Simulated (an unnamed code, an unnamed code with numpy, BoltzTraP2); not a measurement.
# CaS (Oldhamite): |S| of holes against n = N_ionised, fitted and tested on a withheld row

The database entry behind the starting cell differs from later determinations by our own check (0.1 to 0.3 % short, probably kX units), so it need not match the best structure at ambient conditions.

System: CaS (Oldhamite), 1 Ca and 1 S in the cell, space group Fm-3m. Cell as run: a = 4.021, b = 4.021, c = 4.021 Å, angles 60.0, 60.0, 60.0°, 2 atoms. From the study “CaS (Oldhamite): polar coupling, polarons and model mobilities”.

Method: DFT PBE, scalar-relativistic, plane waves, PAW (unnamed code). Settings shared by all rows: cutoff 420 eV. The relaxation-time mobilities include in-scattering, computed again from the inputs after a first pass without it. The continuum model cannot tell whether a carrier traps itself on a few atoms, as holes do in many halides and oxides. Two models stand side by side: the polaron model dresses the carrier and counts polar modes alone, while the relaxation-time model keeps the bare mass and adds acoustic and impurity scattering, so their mobilities need not agree. Hellwarth's formula also reads low where kT is well under the phonon energy, by about 3kT/2ħω. These are closed-form models on parabolic, isotropic bands, good for trends.

Parabolic valleys; elastic rates added, polar scattering with in-scattering (Rode's ladder).

The table, with one value held back:

| n = N_ionised (cm⁻³) | \|S\| of holes (μV/K) |
| --- | --- |
| 1.000e15 | 1111 |
| 1.000e16 | 913 |
| 1.000e17 | 717 |
| 1.000e18 | ? |
| 1.000e19 | 339 |
| 1.000e20 | 163 |

Q: What |S| of holes should the row at n = N_ionised = 1.000e18 cm⁻³ hold? Fit a suitable law to the other rows.

**Law.** For a non-degenerate semiconductor the Seebeck coefficient moves by (k/e) ln 10 = 198 μV/K for each decade of carriers, a straight line in log10 n. Only rows with |S| over 200 μV/K (a picked bound, near the onset of degeneracy) and past any maximum of |S| are used. In symbols, S = c0 + c1 log10 n, with |S| of holes in μV/K.

**Fit.** Least squares on 4 rows: the means are 16.75 for log10 n and 770 for the value; the sums about the means are Sxx = 8.75 and Sxy = -1687. So c1 = Sxy/Sxx = -192.8 and c0 = 770 − c1 × 16.75 = 3999.4.

| n = N_ionised (cm⁻³) | log10 n | computed | fit | computed − fit |
| --- | --- | --- | --- | --- |
| 1.000e15 | 15 | 1111 | 1107.4 | 3.6 |
| 1.000e16 | 16 | 913 | 914.6 | -1.6 |
| 1.000e17 | 17 | 717 | 721.8 | -4.8 |
| 1.000e19 | 19 | 339 | 336.2 | 2.8 |

The slope is -193 μV/K a decade, 97 % of the non-degenerate 198.

**Prediction.** At n = N_ionised = 1.000e18 cm⁻³, log10 n = 18, so the law predicts 529.0 μV/K. The computed value is 525 μV/K, 4.0 below the prediction (0.8 % of it). The row lies between fitted rows, so this is an interpolation. The miss is about equal to the rms residual of the fit, 3.4.

Wall times in the study that this comes from, which may hold more runs than are used here (PBE, CaS, 2 atoms), all on 2 threads of Intel Xeon Platinum 8259CL at 2.50GHz (Skylake/Cascade Lake), shared host:

| program | run | k-mesh | cutoff | dense mesh | runs | wall time |
| --- | --- | --- | --- | --- | --- | --- |
| unnamed code | SCF | 6×6×6 | 420 eV | – | 2 | 0.7 to 8.2 s each |
| unnamed code | SCF | 8×8×8 | 420 eV | – | 1 | 0.81 s |
| unnamed code | SCF, dense-mesh levels and bands, from a saved state | 8×8×8 | 420 eV | 20×20×20 | 1 | 3.1 s |
| unnamed code | SCF and states at listed k-points, from a saved state | 8×8×8 | 420 eV | – | 1 | 1.7 s |
| BoltzTraP2 | BoltzTraP2 interpolation and integration | – | – | 20×20×20 | 1 | 9.5 s |
| unnamed code | SCF and states at listed k-points | 6×6×6 | 420 eV | – | 6 | 0.75 to 8.7 s each |
| unnamed code | DFPT phonons | 8×8×8 | 420 eV | – | 1 | 16 s |

[Hosts, paths, dates, database ids (printed as entryN), source tags and the programs' standing remarks are cut or masked in the printed files.]
